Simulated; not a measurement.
# CaTiO3 (I4/mcm): converging the G0W0 gap

How do accuracy and time trade against each other in G0W0 on CaTiO3 (I4/mcm)?

Calculated with an electronic-structure code; G0W0 on LDA, plane waves, PAW.

### 1. Set-up

The structure is tetragonal, space group I4/mcm (No. 140). The conventional cell has a = 5.498 Å, b = 5.498 Å, c = 7.783 Å, α = 90.00°, β = 90.00°, γ = 90.00°. Ca has 12 O at 2.63 to 2.87 Å nearest. Ti has 6 O at 1.95 Å nearest. O has 2 Ti at 1.95 Å and 4 Ca at 2.75 Å nearest. O has 2 Ti at 1.95 Å and 4 Ca at 2.63 to 2.87 Å nearest. Farther neighbours and most contacts between anions are not listed.

The cell and positions come from the Crystallography Open Database and are kept as given unless a step says otherwise.

### 2. 308 empty bands, screening to 110 eV

Now the one-shot GW correction: screening in the RPA, then the self-energy of the levels asked for. This step takes hard PAW files.

Contents of input.yaml:

```yaml
crystal:
  lattice:
    - [-2.7492, 2.7492, 3.8914]
    - [2.7492, -2.7492, 3.8914]
    - [2.7492, 2.7492, -3.8914]
  atoms:
    - { symbol: Ca, position: [0.75, 0.25, 0.5] }
    - { symbol: Ca, position: [0.25, 0.75, 0.5] }
    - { symbol: Ti, position: [0.0, 0.0, 0.0] }
    - { symbol: Ti, position: [0.5, 0.5, 0.0] }
    - { symbol: O, position: [0.25, 0.25, 0.0] }
    - { symbol: O, position: [0.75, 0.75, 0.0] }
    - { symbol: O, position: [0.7284, 0.2284, 0.9568] }
    - { symbol: O, position: [0.2284, 0.2716, 0.5] }
    - { symbol: O, position: [0.2716, 0.7716, 0.0432] }
    - { symbol: O, position: [0.7716, 0.7284, 0.5] }
kpoints:
  mp_grid: { grid: [4, 4, 4] }
hamiltonian:
  xc: lda
  pseudopotentials: { kind: paw, source: dft }
scf:
  occupations: { method: fixed }
gw:
  n_empty_bands: 308
  ecut_chi: 110.0
  qp_bands: [v3, c3]
  qp_kpoints: band_edges
  screening: { model: contour_deformation }
```

On the command line:

```console
$ dft run input.yaml --threads 4 --pin off --max-ram 138240MiB --backend cuda --events-out ev --progress --plain --runs-dir out --devices 1 --max-vram 26GiB
```

Numbers of over 12 decimals in the logs are rounded to 6 here.

What it wrote:

```text
GPUs: using 1 of 1 available (devices: 1).
Engine: dft, x86_64-unknown-linux-gnu
Pseudopotentials: kind: paw
Pseudopotential: Ca, paw, valence charge 10, recommended cutoff 520 eV (normal), Ca.paw
Pseudopotential: Ti, paw, valence charge 12, recommended cutoff 740 eV (normal), Ti.paw
Pseudopotential: O, paw, valence charge 6, recommended cutoff 930 eV (normal), O.paw
Functional definition: SPW92
  exchange = slater_x
  correlation = pw_c
device memory: the entry about to start is reckoned to put 5.8 GiB on a device that reports 63.2 GiB free (of which the cap on the GPU budget leaves the run 26.0 GiB)
GPU FFT provider: cuFFT
GPU libraries: cuBLAS 13.8.2, cuFFT 12.4.0, cuSOLVER 12.3.4
Crystal: 10 atoms, lattice volume = 117.646 Å³
Basis set: ecut = 930 eV, 7631 PW (Γ)
Bands: 50, of which v1, the nominal top of the filled ones, is band 40 counted from 1 (39 counted from 0)
Symmetry: 16 space group operations
Space group: I4/mcm (ITA 140), of the structure as read, at distance tolerance 4.9e-5 Å
k-points: 13 of 64
Non-local potential: Ca, projectors of the file, l = 0: 2, l = 1: 2, l = 2: 2, l = 3: 1
Non-local potential: Ti, projectors of the file, l = 0: 2, l = 1: 2, l = 2: 2, l = 3: 1
Non-local potential: O, projectors of the file, l = 0: 2, l = 1: 2, l = 2: 1
PAW form: soft (Blöchl's): semilocal exchange-correlation on the pseudo side does not see the compensation charge
PAW frozen core: Ca, regenerated for the run's functional, and the local potential with it (the file was generated under x = pbe(κ = 0.804, μ = 0.219515), c = pbe(β = 0.066725))
PAW frozen core: Ti, regenerated for the run's functional, and the local potential with it (the file was generated under x = pbe(κ = 0.804, μ = 0.219515), c = pbe(β = 0.066725))
PAW frozen core: O, regenerated for the run's functional, and the local potential with it (the file was generated under x = pbe(κ = 0.804, μ = 0.219515), c = pbe(β = 0.066725))
PAW one-centre angular grid: Ca, 194 points (default); XC on 64 Gauss nodes
PAW one-centre angular grid: Ti, 590 points (default); XC on 64 Gauss nodes
PAW one-centre angular grid: O, 110 points (default); XC on 64 Gauss nodes
Initial density: superposition of atomic densities (chi_scale 0.1, normalization cell, long waves kept (reshape's long-wave potential 0.00 eV rms))
Initial wavefunctions: pseudopotential atomic-orbital guess
GPU buffer pool allocated for 262144 grid points (all kernels)
GPU transforms: local potential and band sums: pruned to the plane-wave sphere, on 60×60×60
Functional: x = slater, c = lda
SCF iter   1: F=—  HF=-11798.722981 eV  |F-HF|=—  |Δ(HF+E_count)|=         —  Δρ=8.84e-2  dr2=1.28e1  ethr=3.10e-3  ⟨swp⟩=7.2  Hψ=2688  notcnv=0  defer=78
preconditioner: auto → Resta (q_TF=auto, 2.558 Å⁻¹)  ε∞=4.7  [insulator: Δε(μ)=2.945 eV  Ē_g=13.792 eV  n_scr=26 (ndim 8)  ℏωp=26.5 eV  f_vac=0.000  ε∞_Penn≈4.7]
SCF iter   2: F=—  HF=-11795.176488 eV  |F-HF|=—  |Δ(HF+E_count)|=    3.55e0  Δρ=4.29e-2  dr2=1.58e0  ethr=3.10e-3  ⟨swp⟩=5.8  Hψ=1973  notcnv=0  defer=78
SCF iter   3: F=—  HF=-11794.768316 eV  |F-HF|=—  |Δ(HF+E_count)|=   4.08e-1  Δρ=1.89e-2  dr2=4.03e-1  ethr=1.97e-3  ⟨swp⟩=2.9  Hψ=1158  notcnv=0  defer=88
SCF iter   4: F=—  HF=-11794.697962 eV  |F-HF|=—  |Δ(HF+E_count)|=   7.04e-2  Δρ=8.99e-3  dr2=5.49e-2  ethr=5.04e-4  ⟨swp⟩=2.8  Hψ=944  notcnv=0  defer=95
SCF iter   5: F=—  HF=-11794.693009 eV  |F-HF|=—  |Δ(HF+E_count)|=   4.95e-3  Δρ=2.84e-3  dr2=1.01e-2  ethr=6.87e-5  ⟨swp⟩=3.0  Hψ=1182  notcnv=0  defer=101
SCF iter   6: F=—  HF=-11794.691835 eV  |F-HF|=—  |Δ(HF+E_count)|=   1.17e-3  Δρ=8.91e-4  dr2=1.16e-3  ethr=1.26e-5  ⟨swp⟩=3.1  Hψ=881  notcnv=0  defer=102
SCF iter   7: F=—  HF=-11794.691703 eV  |F-HF|=—  |Δ(HF+E_count)|=   1.32e-4  Δρ=5.85e-4  dr2=5.19e-4  ethr=1.45e-6  ⟨swp⟩=2.0  Hψ=619  notcnv=0  defer=102
SCF iter   8: F=—  HF=-11794.691613 eV  |F-HF|=—  |Δ(HF+E_count)|=   9.04e-5  Δρ=2.51e-4  dr2=7.75e-5  ethr=6.49e-7  ⟨swp⟩=2.0  Hψ=802  notcnv=0  defer=95
SCF iter   9: F=—  HF=-11794.691599 eV  |F-HF|=—  |Δ(HF+E_count)|=   1.38e-5  Δρ=5.85e-5  dr2=4.50e-6  ethr=9.68e-8  ⟨swp⟩=2.0  Hψ=844  notcnv=0  defer=70
SCF iter  10: F=-11794.691598 eV  HF=-11794.691598 eV  |F-HF|=8.48e-9  |Δ(HF+E_count)|=   6.77e-7  Δρ=5.38e-6  dr2=3.43e-8  ethr=1.25e-10  ⟨swp⟩=15.8  Hψ=3733  notcnv=0
SCF 1 converged in 10 iterations: F = -11794.691598 eV  dr2 = 3.43e-8
  greatest PAW one-centre occupation: 0.928 electrons in one spin orbital (limit 2), on the Ti atom at site 2 (counted from 0), in its partial waves of l = 0
device memory: the entry about to start is reckoned to put 7.2 GiB (of the 7.3 GiB reckoned in all, the device holds 0.1 GiB already) on a device that reports 63.1 GiB free (of which the cap on the GPU budget leaves the run 25.9 GiB)
NSCF: frozen V_eff on 13 k-points
the band table was solved once the SCF had ended and its energy, with any forces and stress, was formed, with the checks that follow a solve (2466 applications of the Hamiltonian). They found nothing against the state; the energy, forces and stress were not computed again (output.eigenvalues in the input reference)
device memory: the entry about to start is reckoned to put 7.1 GiB on a device that reports 63.2 GiB free (of which the cap on the GPU budget leaves the run 26.0 GiB)
NSCF: frozen V_eff on 13 k-points
G₀W₀ screening: q 1/13
[... further progress lines ...]
device memory: the entry about to start is reckoned to put 1.4 GiB on a device that reports 63.2 GiB free (of which the cap on the GPU budget leaves the run 26.0 GiB)
NSCF: frozen V_eff on 1 k-points
device memory: the entry about to start is reckoned to put 1.4 GiB on a device that reports 63.2 GiB free (of which the cap on the GPU budget leaves the run 26.0 GiB)
NSCF: frozen V_eff on 1 k-points
SCF converged after 10 iterations
Free energy (F): -11794.691598 eV
Harris-Foulkes:  -11794.691598 eV  (|F-HF|=8.48e-9)
Internal energy: -11794.691598 eV  (E = F + TS)
E sigma→0 (E₀):  -11794.691598 eV
Fermi energy:    8.549372 eV
--- Per-component energies (eV) ---
  E_band       = -604.201239
  E_kinetic    = 3057.537358
  E_local      = -7100.356128  (includes V_loc(G=0)·N_el)
  E_nonlocal   = 1665.368651
  E_hartree    = 1830.120099
  E_xc         = -1173.653884
  E_vxc        = -1498.906629  (∫ρ·V_xc dr)
  E_paw        = -4262.577153  (= ΣΔE_a)
  E_vpaw       = -388.080499  (= ΣTr[D̂ρ^β])
  E_aug_tail   = 0.000103  (compensation charges beyond the density's cutoff)
  E_ewald      = -5812.928791
  E_core_change = 1.798146  (= ΣΔE_core)
  E_smearing   = -0.000000  (= −TS)
  E_closure    = -0.000000  (closes the sum)
  Σ components = -11794.691598   (vs F -11794.691598, Δ=0.00e0)
--- Band table (eV; the first three rows and the last of 13) ---
  k-point 0: bands = [... 36 lower, 8.1424, 8.4248, 8.5494, 8.5494, 10.4062, 10.4062, 10.4122, 12.6660, ... 6 higher]
  k-point 1: bands = [... 36 lower, 7.8795, 7.9320, 7.9379, 8.5346, 10.4750, 11.4499, 11.4738, 12.5111, ... 6 higher]
  k-point 2: bands = [... 36 lower, 6.8610, 7.8437, 7.8576, 8.4969, 10.5566, 12.2832, 12.2962, 12.3013, ... 6 higher]
  k-point 12: bands = [... 36 lower, 6.8476, 7.8884, 7.8884, 8.4352, 10.5858, 12.2527, 12.2527, 12.4461, ... 6 higher]
--- G₀W₀: contour deformation, 7 samples at zero and on the imaginary axis and 1 off it, 64 q-points, 308 empty bands' worth ---
  eigenvalues of the whole cell's RPA ε∞ on this k-mesh (on a slab, of 1 + 4πα/V) = 6.4180, 6.4180, 6.4529; static W/v taken at q = 0 is 0.155530
  bands read: the sum over 348 bands ends inside a degenerate multiplet in 1 slot, whose members it reads at an even weight; the widest, k=12: bands 348 to 349 (counted from 1) at 1/2 each
  gw.qp_kpoints: band_edges: 12 of 13 stored k-points solved, in 1 pass; an edge of the gap read off the rows below is read off those points alone
    valence top: of the k-points left out ik 6 came nearest to being solved in a further pass, in band 40 (counted from 1, as in the quasiparticle table): it holds the edge there only if its correction is more favourable than any solved in that band by at least 0.508 eV; those differ by 0.061 eV
    conduction bottom: of the k-points left out ik 6 came nearest to being solved in a further pass, in band 41 (counted from 1, as in the quasiparticle table): it holds the edge there only if its correction is more favourable than any solved in that band by at least 1.009 eV; those differ by 0.050 eV
    ik  band        ε_KS         Σx   Σc(E_QP)       V_xc       Z   E_QP_lin       E_QP  E_QP is
     0    38      8.4248   -25.5258     4.5819   -20.8145  0.7164     8.2950     8.2954  root
     0    39      8.5494   -25.7258     4.5341   -21.0788  0.7172     8.4362     8.4364  root
     0    40      8.5494   -25.7258     4.5341   -21.0788  0.7172     8.4362     8.4364  root
     0    41     10.4062   -12.7397    -6.3999   -20.7085  0.7386    12.0308    11.9751  root
     0    42     10.4062   -12.7397    -6.3999   -20.7085  0.7386    12.0308    11.9751  root
     0    43     10.4122   -12.6098    -6.5022   -20.6965  0.7386    12.0545    11.9967  root
     1    38      7.9320   -26.0394     4.5101   -21.3984  0.7234     7.8009     7.8012  root
     1    39      7.9379   -25.9910     4.4889   -21.3731  0.7235     7.8085     7.8088  root
     1    40      8.5346   -25.7849     4.6091   -21.0521  0.7167     8.4107     8.4110  root
     1    41     10.4750   -12.7733    -6.5881   -20.9502  0.7359    12.1233    12.0638  root
     1    42     11.4499   -14.1462    -6.4376   -22.1129  0.7162    13.0432    12.9789  root
     1    43     11.4738   -14.1991    -6.4457   -22.1742  0.7153    13.0678    13.0031  root
     2    38      7.8437   -26.0029     4.5705   -21.2899  0.7225     7.7008     7.7012  root
     2    39      7.8576   -25.9789     4.5558   -21.2814  0.7227     7.7155     7.7159  root
     2    40      8.4969   -25.6898     4.6048   -20.9620  0.7164     8.3737     8.3739  root
     2    41     10.5566   -12.9435    -6.7391   -21.2848  0.7323    12.2215    12.1589  root
     2    42     12.2832   -14.8048    -7.1661   -23.5451  0.6940    13.9461    13.8575  root
     2    43     12.2962   -14.8085    -7.0605   -23.4089  0.6924    13.9221    13.8361  root
     3    38      8.1721   -25.3150     4.5965   -20.5710  0.7151     8.0241     8.0245  root
     3    39      8.1750   -25.2619     4.5894   -20.5259  0.7146     8.0279     8.0284  root
     3    40      8.3562   -25.6142     4.6227   -20.8504  0.7153     8.2147     8.2151  root
     3    41     10.9248   -13.1799    -6.5224   -21.2611  0.7290    12.5441    12.4836  root
     3    42     11.0170   -13.4226    -6.4145   -21.3822  0.7269    12.6219    12.5621  root
     3    43     11.0328   -13.4756    -6.4204   -21.4421  0.7263    12.6389    12.5789  root
[...]
11    42     11.5485   -14.2123    -6.7260   -22.4914  0.7112    13.1715    13.1016  root
    11    43     12.2661   -14.3432    -7.1317   -23.0290  0.6955    13.9064    13.8202  root
    12    38      7.8884   -25.9577     4.5552   -21.2635  0.7223     7.7490     7.7494  root
    12    39      7.8884   -25.9577     4.5552   -21.2635  0.7223     7.7490     7.7494  root
    12    40      8.4352   -25.6558     4.6275   -20.8971  0.7157     8.3037     8.3040  root
    12    41     10.5858   -12.9792    -6.7532   -21.3356  0.7315    12.2520    12.1890  root
    12    42     12.2527   -14.8210    -7.0369   -23.3959  0.6928    13.8751    13.7907  root
    12    43     12.2527   -14.8210    -7.0369   -23.3959  0.6928    13.8751    13.7907  root
```

The job ended after 30 s (1 × NVIDIA H100 80GB HBM3 (shared by 3 runs) with 4 threads of AMD EPYC 7R13 (Zen 3), shared host; peak memory 2 GiB; 53 s of CPU time).

Numbers from this step:

```yaml
bands_summed: 348
rpa_eps_infinity_on_this_mesh_eigenvalues: 6.418, 6.418, 6.453
plane_waves_in_the_screening_matrix: 331
q_points_in_the_mesh: 64
g0w0_gap_on_the_mesh: 3.539 eV
k_of_the_valence_top: 0, 0, 0
k_of_the_conduction_bottom: 0, 0, 0
starting_gap_on_the_mesh: 1.857 eV
z_at_the_valence_top: 0.7172
z_at_the_conduction_bottom: 0.7386
least_direct_g0w0_gap_on_the_computed_points: 3.539 eV
```

The gap on the mesh goes from 1.86 eV to 3.54 eV, a correction of +1.68 eV. Between the two edge states, bare exchange in place of the xc potential would open the gap by 12.62 eV, and correlation takes back 10.93 eV.

### 3. 699 empty bands, screening to 190 eV

Another rung: the empty bands reach about as high as the screening cutoff, so the two stay in balance.

Edit input.yaml of step 2 so:

```diff
@@ -24,4 +24,4 @@
 gw:
-  n_empty_bands: 308
-  ecut_chi: 110.0
+  n_empty_bands: 699
+  ecut_chi: 190.0
   qp_bands: [v3, c3]
```

What it wrote:

```text
GPUs: using 1 of 1 available (devices: 1).
[...]
GPU FFT provider: cuFFT
GPU libraries: cuBLAS 13.8.2, cuFFT 12.4.0, cuSOLVER 12.3.4
Crystal: 10 atoms, lattice volume = 117.646 Å³
Basis set: ecut = 930 eV, 7631 PW (Γ)
Bands: 50, of which v1, the nominal top of the filled ones, is band 40 counted from 1 (39 counted from 0)
Symmetry: 16 space group operations
[...]
k-points: 13 of 64
[...]
GPU buffer pool allocated for 262144 grid points (all kernels)
[...]
SCF iter   1: F=—  HF=-11798.722981 eV  |F-HF|=—  |Δ(HF+E_count)|=         —  Δρ=8.84e-2  dr2=1.28e1  ethr=3.10e-3  ⟨swp⟩=7.2  Hψ=2688  notcnv=0  defer=78
[...]
SCF iter  10: F=-11794.691598 eV  HF=-11794.691598 eV  |F-HF|=8.48e-9  |Δ(HF+E_count)|=   6.77e-7  Δρ=5.38e-6  dr2=3.43e-8  ethr=1.25e-10  ⟨swp⟩=15.8  Hψ=3733  notcnv=0
SCF 1 converged in 10 iterations: F = -11794.691598 eV  dr2 = 3.43e-8
[...]
NSCF: frozen V_eff on 13 k-points
[...]
G₀W₀ screening: q 1/13
[... further progress lines ...]
[...]
SCF converged after 10 iterations
Free energy (F): -11794.691598 eV
[...]
Internal energy: -11794.691598 eV  (E = F + TS)
E sigma→0 (E₀):  -11794.691598 eV
Fermi energy:    8.549372 eV
[...]
--- Band table (eV; the first three rows and the last of 13) ---
  k-point 0: bands = [... 36 lower, 8.1424, 8.4248, 8.5494, 8.5494, 10.4062, 10.4062, 10.4122, 12.6660, ... 6 higher]
  k-point 1: bands = [... 36 lower, 7.8795, 7.9320, 7.9379, 8.5346, 10.4750, 11.4499, 11.4738, 12.5111, ... 6 higher]
  k-point 2: bands = [... 36 lower, 6.8610, 7.8437, 7.8576, 8.4969, 10.5566, 12.2832, 12.2962, 12.3013, ... 6 higher]
  k-point 12: bands = [... 36 lower, 6.8476, 7.8884, 7.8884, 8.4352, 10.5858, 12.2527, 12.2527, 12.4461, ... 6 higher]
[...]
0    38      8.4248   -25.5258     4.2910   -20.8145  0.7112     8.0008     8.0045  root
     0    39      8.5494   -25.7258     4.2374   -21.0788  0.7120     8.1363     8.1398  root
     0    40      8.5494   -25.7258     4.2374   -21.0788  0.7120     8.1363     8.1398  root
     0    41     10.4062   -12.7397    -6.6431   -20.7085  0.7355    11.7693    11.7319  root
     0    42     10.4062   -12.7397    -6.6431   -20.7085  0.7355    11.7693    11.7319  root
     0    43     10.4122   -12.6098    -6.7439   -20.6965  0.7355    11.7940    11.7551  root
     1    38      7.9320   -26.0394     4.2052   -21.3984  0.7187     7.4924     7.4963  root
     1    39      7.9379   -25.9910     4.1845   -21.3731  0.7188     7.5006     7.5044  root
[...]
12    40      8.4352   -25.6558     4.3350   -20.8971  0.7105     8.0076     8.0115  root
    12    41     10.5858   -12.9792    -7.0018   -21.3356  0.7283    11.9824    11.9404  root
    12    42     12.2527   -14.8210    -7.3210   -23.3959  0.6883    13.5584    13.5066  root
    12    43     12.2527   -14.8210    -7.3210   -23.3959  0.6883    13.5584    13.5066  root
```

The job ended after 70 s (1 × NVIDIA H100 80GB HBM3 (shared by 3 runs) with 4 threads; peak memory 3.5 GiB).

Numbers from this step:

```yaml
bands_summed: 739
rpa_eps_infinity_on_this_mesh_eigenvalues: 6.396, 6.396, 6.432
plane_waves_in_the_screening_matrix: 725
q_points_in_the_mesh: 64
g0w0_gap_on_the_mesh: 3.592 eV
k_of_the_valence_top: 0, 0, 0
k_of_the_conduction_bottom: 0, 0, 0
starting_gap_on_the_mesh: 1.857 eV
z_at_the_valence_top: 0.7120
z_at_the_conduction_bottom: 0.7355
least_direct_g0w0_gap_on_the_computed_points: 3.592 eV
```

Against the run with 4×4×4 mesh, 308 empty bands, screening to 110 eV, hard PAW files, the gap moves by +0.05 eV.

### 4. 1185 empty bands, screening to 270 eV

Edit input.yaml of step 3 so:

```diff
@@ -24,4 +24,4 @@
 gw:
-  n_empty_bands: 699
-  ecut_chi: 190.0
+  n_empty_bands: 1185
+  ecut_chi: 270.0
   qp_bands: [v3, c3]
```

What it wrote:

```text
GPUs: using 1 of 1 available (devices: 1).
[...]
GPU FFT provider: cuFFT
GPU libraries: cuBLAS 13.8.2, cuFFT 12.4.0, cuSOLVER 12.3.4
Crystal: 10 atoms, lattice volume = 117.646 Å³
Basis set: ecut = 930 eV, 7631 PW (Γ)
Bands: 50, of which v1, the nominal top of the filled ones, is band 40 counted from 1 (39 counted from 0)
Symmetry: 16 space group operations
[...]
k-points: 13 of 64
[...]
1    39      7.9379   -25.9910     4.0124   -21.3731  0.7168     7.3246     7.3323  root
[...]
12    40      8.4352   -25.6558     4.1720   -20.8971  0.7081     7.8409     7.8486  root
    12    41     10.5858   -12.9792    -7.1305   -21.3356  0.7267    11.8452    11.8117  root
    12    42     12.2527   -14.8210    -7.4737   -23.3959  0.6863    13.3927    13.3539  root
    12    43     12.2527   -14.8210    -7.4737   -23.3959  0.6863    13.3927    13.3539  root
[key lines of the parts left out:]
SCF converged after 10 iterations
Free energy (F): -11794.691598 eV
Fermi energy:    8.549372 eV
```

Elapsed: 2.2 min, on 1 × NVIDIA H100 80GB HBM3 (shared by 3 runs) with 4 threads; peak memory 6.2 GiB; 4.1 min of CPU time.

Numbers from this step:

```
bands summed                                 : 1225
RPA ε∞ on this mesh (eigenvalues)            : 6.389, 6.389, 6.425
plane waves in the screening matrix          : 1243
G0W0 gap on the mesh                         : 3.633 eV
k of the valence top                         : 0, 0, 0
k of the conduction bottom                   : 0, 0, 0
starting gap on the mesh                     : 1.857 eV
least direct G0W0 gap on the computed points : 3.633 eV
```

Against the run with 4×4×4 mesh, 699 empty bands, screening to 190 eV, hard PAW files, the gap moves by +0.04 eV.

[end of part 1 of 2]

[Paths, hosts, dates, memory and timing lines, banners, echoed tables and standing remarks are left out of the program output.]

[Logs are printed without paths, hosts, clocks, repeated set-up lines and the standing remarks that a program may print on its own settings, such as how far it seeks lower states.]

[Runs of the session that timed out or met a known fault of the program may be left out.]

[Cells called generated may have been cut or substituted from an entry of the Crystallography Open Database or the Materials Project.]

[Hosts, paths, dates, database ids (printed as entryN), source tags and the programs' standing remarks are cut or masked in the printed files.]
